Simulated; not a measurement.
# Angle-resolved view of bilayer T-TiS2, part 3 of 3

Wanted: the bands by layer, the work function or ionisation potential, and valence spectra of bilayer T-TiS2.

DFT, PBE, plane-wave PAW, default files, scalar-relativistic.

So far, work function, upper face (eV): step 3 (relaxation) 5.86; step 4 (bands by layer) 5.86.

## 5. Before relaxation

The unrelaxed cell shows how much of the result comes from relaxation.

input.yaml reads:

```yaml
crystal:
  lattice:
    - [3.425741693, 0.0, 0.0]
    - [-1.712870846, 2.966779333, 0.0]
    - [0.0, 0.0, 23.8789473812]
  atoms:
    - { symbol: S, position: [0.666666667, 0.333333333, 0.685915804] }
    - { symbol: Ti, position: [0.333333333, 0.666666667, 0.627201567] }
    - { symbol: S, position: [0.0, 0.0, 0.568467835] }
    - { symbol: S, position: [0.666666667, 0.333333333, 0.43147481] }
    - { symbol: Ti, position: [0.333333333, 0.666666667, 0.372706794] }
    - { symbol: S, position: [0.0, 0.0, 0.314084196] }
kpoints:
  mp_grid: { grid: [12, 12, 1] }
scf:
  occupations: { method: fermi_dirac, width: 0.05 }
  n_extra_bands: 8
hamiltonian:
  xc: pbe
  pseudopotentials: { kind: paw }
output:
  forces: true
  write_potential: true
  volumetric_format: []
  efg: { contact_densities: true }
  dos:
    projected: true
    de: 0.05
    e_range: [-30, 12]
    method: { smearing: { sigma: 0.15, scheme: gaussian } }
  eigenstates:
    kpoints:
      - [0.33333333, 0.33333333, 0.0]
      - [0.31666667, 0.31666667, 0.0]
      - [0.3, 0.3, 0.0]
      - [0.28333333, 0.28333333, 0.0]
      - [0.26666667, 0.26666667, 0.0]
      - [0.25, 0.25, 0.0]
      # [... 40 more points ...]
      - [0.36666667, 0.26666667, 0.0]
      - [0.35, 0.3, 0.0]
    e_range: [-8.0, 4.0]
    unfold:
      supercell_matrix: [[1, 0, 0], [0, 1, 0], [0, 0, 1]]
      layers:
        axis: 3
        edges: [0.146573, 0.402165, 0.455959, 0.544041, 0.597835, 0.853427]
```

Command:

```
> dft run input.yaml --threads 2 --pin off --max-ram 4096MiB --backend cpu --events-out ev --progress --plain --runs-dir out
```

Numbers of over 12 decimals in the logs are rounded to 6 here.

Log:

```text
[...]
Crystal: 6 atoms, lattice volume = 242.692 Å³
Basis set: ecut = 420 eV, 4747 PW (Γ), exchange–correlation on 48×48×320 points (8 copies of the dense FFT grid, shifted against one another)
Bands: 32, of which v1, the nominal top of the filled ones, is band 24 counted from 1 (23 counted from 0)
Symmetry: 6 space group operations
[...]
k-points: 19 of 144 (time reversal used)
[...]
SCF iter   1: F=—  HF=-8615.386052 eV  |F-HF|=—  |Δ(HF+E_count)|=         —  Δρ=2.47e-3  dr2=3.49e-2  ethr=1.77e-3  ⟨swp⟩=8.4  Hψ=3102  notcnv=0
[...]
SCF iter   7: F=-8615.385734 eV  HF=-8615.385734 eV  |F-HF|=4.46e-8  |Δ(HF+E_count)|=   1.88e-7  Δρ=3.97e-6  dr2=5.67e-8  ethr=2.08e-10  ⟨swp⟩=15.2  Hψ=4967  notcnv=0
SCF 1 converged in 7 iterations: F = -8615.385734 eV  dr2 = 5.67e-8
[...]
SCF converged after 7 iterations
Free energy (F): -8615.385734 eV
[...]
Internal energy: -8615.380360 eV  (E = F + TS)
E sigma→0 (E₀):  -8615.383047 eV
Entropy (-TS):   -0.005375 eV (-0.896 meV/atom)
Fermi energy:    0.622788 eV
[...]
--- Forces (eV/Å), atoms counted from 1 ---
  atom   1  S      0.00000000     0.00000000     0.16270718
  atom   2  Ti     0.00000000    -0.00000000    -0.01519172
  atom   3  S     -0.00000000    -0.00000000    -0.11762263
  atom   4  S      0.00000000     0.00000000     0.11583407
  atom   5  Ti     0.00000000     0.00000000     0.03537913
  atom   6  S     -0.00000000    -0.00000000    -0.18108733
  max |Σ_I F_I| component: 1.87e-5 eV/Å
[...]
atom   1  S  V_zz =    -2.137859   η = 0.0000   by run symmetry: allowed
            electrostatic potential = -1626.373711 V   contact ρ = 19769.479137 e/Å³
  atom   2  Ti V_zz =    -1.834254   η = 0.0000   by run symmetry: allowed
            electrostatic potential = -2517.435520 V   contact ρ = 56786.606385 e/Å³
  atom   3  S  V_zz =    -1.751343   η = 0.0000   by run symmetry: allowed
            electrostatic potential = -1626.344552 V   contact ρ = 19769.568660 e/Å³
  atom   4  S  V_zz =    -1.763821   η = 0.0000   by run symmetry: allowed
            electrostatic potential = -1626.345652 V   contact ρ = 19769.574880 e/Å³
  atom   5  Ti V_zz =    -1.830954   η = 0.0000   by run symmetry: allowed
            electrostatic potential = -2517.435436 V   contact ρ = 56786.611042 e/Å³
  atom   6  S  V_zz =    -2.124363   η = 0.0000   by run symmetry: allowed
            electrostatic potential = -1626.372206 V   contact ρ = 19769.456631 e/Å³
--- Band table (eV; the first three rows and the last of 19) ---
  k-point 0: bands = [... 20 lower, 0.5792, 0.5792, 0.6142, 0.6142, 1.0529, 1.0529, 1.0567, 1.0567, ... 4 higher]
  k-point 1: bands = [... 20 lower, -0.0968, -0.0635, 0.1899, 0.2255, 1.2299, 1.2344, 1.4255, 1.4337, ... 4 higher]
  k-point 2: bands = [... 20 lower, -0.4996, -0.2944, -0.2531, -0.0156, 1.1747, 1.2073, 1.8430, 1.8565, ... 4 higher]
  k-point 18: bands = [... 20 lower, -1.8155, -1.8145, -1.6905, -1.6898, 1.6916, 1.6981, 2.1789, 2.1799, ... 4 higher]
```

Wall time 26 s (2 threads of Arm Neoverse V1, shared host); peak memory 0.58 GiB; 51 s of CPU time.

This step gave:

| Property | Result |
| --- | --- |
| free energy | -8615.3857 eV |
| energy at zero smearing | -8615.3830 eV |
| smearing term TS | 0.005375 eV |
| Fermi energy | 0.6228 eV |
| gap by band count | 0.07738 eV |
| symmetry operations | 6 |
| DOS at the Fermi level | 0.6677 states/eV/cell |
| work function, upper face | 5.815 eV |
| work function, lower face | 5.815 eV |

A(k,E), total over k along the path and E. Zero: Fermi level.

Ten even steps from '0' (0.04 eV⁻¹) to '9' (6.47 eV⁻¹), each cell a mean:
```
122333321100000122210000001111
111112211100000011122211111111
776665544321112345666555566777
556555555554445554333333333455
222334445677677543211111123322
000000111125963223333333321000
000000011137774211111111100000
000001233574237653211100000000
000123335642123545664333210000
112332244312221231235555643211
665334443111111132112233456666
777886444445554446545667777777
224654443454445422444433334522
343225554311011245553222222343
975676443221112234544333334469
334321111222222211123211112443
000000000001110000001233333100
000000000000000000000011100000
000000000000000000000000000000
000000000000000000000000000000
000000000000000000000000000000
000000000000000000000000000000
```
Columns: k along the path (Å⁻¹) from 0 to 2.89; rows upwards: E (eV) from -7.7 to 2.86.

Peaks of A(k,E) at the labelled points: for each region the eleven nearest the zero at most, each over 6 % of that point's highest, and the highest may be left out; weight and spread sum the levels within three half widths or 0.3 eV, so near peaks share levels. Peaks of the spectral function, the first 40 of 56 rows:

| point | weight on | E (eV) | A (1/eV) | weight near the peak | rms spread of levels (eV) |
| --- | --- | --- | --- | --- | --- |
| K | total | -4.14 | 8.543 | 6 | 0.082 |
| K | total | -2.42 | 7.627 | 6 | 0.129 |
| K | total | 1.1 | 4.077 | 6 | 0.254 |
| K | total | 1.6 | 6.5 | 6 | 0.254 |
| K | top | -4.12 | 2.641 | 1.831 | 0.078 |
| K | top | -2.4 | 2.461 | 1.916 | 0.128 |
| K | top | 1.1 | 1.812 | 2.671 | 0.254 |
| K | top | 1.6 | 2.885 | 2.671 | 0.254 |
| K | middle | -4.16 | 0.375 | 0.258 | 0.082 |
| K | middle | -2.42 | 0.896 | 0.663 | 0.109 |
| K | middle | 1.58 | 0.191 | 0.126 | 0.104 |
| Γ | total | -4.78 | 1.954 | 2 | 0.23 |
| Γ | total | -4.34 | 2.004 | 2 | 0.23 |
| Γ | total | -2.84 | 6.538 | 4 | 0.005 |
| Γ | total | -1.7 | 2.057 | 1 | 0 |
| Γ | total | -0.9 | 2.249 | 1 | 0 |
| Γ | total | -0.02 | 7.589 | 8 | 0.229 |
| Γ | total | 0.42 | 7.72 | 8 | 0.229 |
| Γ | total | 1.08 | 3.083 | 2 | 0.125 |
| Γ | top | -4.78 | 0.648 | 0.704 | 0.229 |
| Γ | top | -4.34 | 0.749 | 0.704 | 0.229 |
| Γ | top | -2.84 | 2.415 | 1.481 | 0.004 |
| Γ | top | -1.7 | 0.662 | 0.314 | 0 |
| Γ | top | -0.9 | 0.716 | 0.313 | 0 |
| Γ | top | 0 | 2.262 | 2.873 | 0.222 |
| Γ | top | 0.42 | 3.247 | 2.873 | 0.222 |
| Γ | top | 1.08 | 1.196 | 0.755 | 0.125 |
| Γ | middle | -4.8 | 0.327 | 0.28 | 0.215 |
| Γ | middle | -4.36 | 0.201 | 0.28 | 0.215 |
| Γ | middle | -2.84 | 0.106 | 0.054 | 0.005 |
| Γ | middle | -1.7 | 0.34 | 0.199 | 0 |
| Γ | middle | -0.92 | 0.27 | 0.146 | 0 |
| Γ | middle | -0.02 | 0.303 | 0.185 | 0.098 |
| Γ | middle | 1.28 | 0.172 | 0.132 | 0.123 |
| M | total | -5.2 | 3.331 | 2 | 0.016 |
| M | total | -4.02 | 2.896 | 2 | 0.097 |
| M | total | -2.78 | 6.581 | 4 | 0.032 |
| M | total | -2.08 | 2.787 | 3 | 0.25 |
| M | total | -1.48 | 4.186 | 3 | 0.118 |
| M | total | 0.12 | 3.25 | 2 | 0.049 |

From the Fermi level. Planar mean, electrostatic potential against z:

z (Å), planar mean, electrostatic potential (eV) and a bar from the least value:
```
        0       5.81 ##############################
        1       5.81 ##############################
        2       5.81 ##############################
        3       5.81 ##############################
        4       5.81 ##############################
        5       5.80 ##############################
        6       5.42 #############################
        7      -2.32 ##############
        8      -6.45 #####
        9      -9.07 
       10      -6.72 #####
       11       0.71 ####################
       12       5.31 #############################
       13      -1.19 ################
       14      -6.56 #####
       15      -9.17 
       16      -6.62 #####
       17      -0.42 ##################
       18       5.55 #############################
       19       5.81 ##############################
       20       5.82 ##############################
       21       5.82 ##############################
       22       5.82 ##############################
       23       5.82 ##############################
```

Levels are drawn here with a half width of 0.2 eV, so heights of A(k,E) don't compare between steps with other widths.

The two runs compared:

| quantity | this run | base run | difference |
| --- | --- | --- | --- |
| work function, upper face (eV) | 5.8148 | 5.8551 | -0.0403 |
| work function, lower face (eV) | 5.8148 | 5.8551 | -0.0403 |
| DOS at the Fermi level (states/eV/cell) | 0.6677 | 0.5976 | 0.0701 |

One result that differs is the work function, upper face, 5.81 eV against 5.86 eV.

## 6. Outcome

| Property | Result |
| --- | --- |
| work function | 5.86 eV |

What this shows: The Fermi level of bilayer T-TiS2 lies 5.86 eV below the vacuum. At 1486.7 eV the valence spectrum has its highest listed peaks within 13 eV at 1.6 eV (S 3p), 2.8 eV (S 3p), 4.0 eV (S 3p) and 12.1 eV (S 3s). The shell named is the one with most of the intensity, cross sections included, not always the one with most states there. In the main run, from 1486.7 eV towards hard X-rays the S 3s share grows by 24 points, as its cross section falls more slowly with photon energy than those of the shells it gains on. With the starting positions, the work function moves from 5.86 to 5.81 eV. The run has no spin polarisation and ends without a clear gap; a semilocal functional can close a small gap by letting bands overlap. The structure comes from a computed Materials Project entry, not from a measurement. The in-plane lattice is the parent's, not this functional's own. Small or evenly spaced maxima in the DOS and spectra can be ripples of the k-mesh.

[Logs are printed without paths, hosts, clocks, repeated set-up lines and the standing remarks that a program may print on its own settings, such as how far it seeks lower states.]

[Hosts, paths, dates, database ids (printed as entryN), source tags and the programs' standing remarks are cut or masked in the printed files.]

[Maps of the electrostatic potential energy from the program leave out the sawtooth potential of an applied field or a dipole correction, so their vacuum need not be flat; work functions include it.]
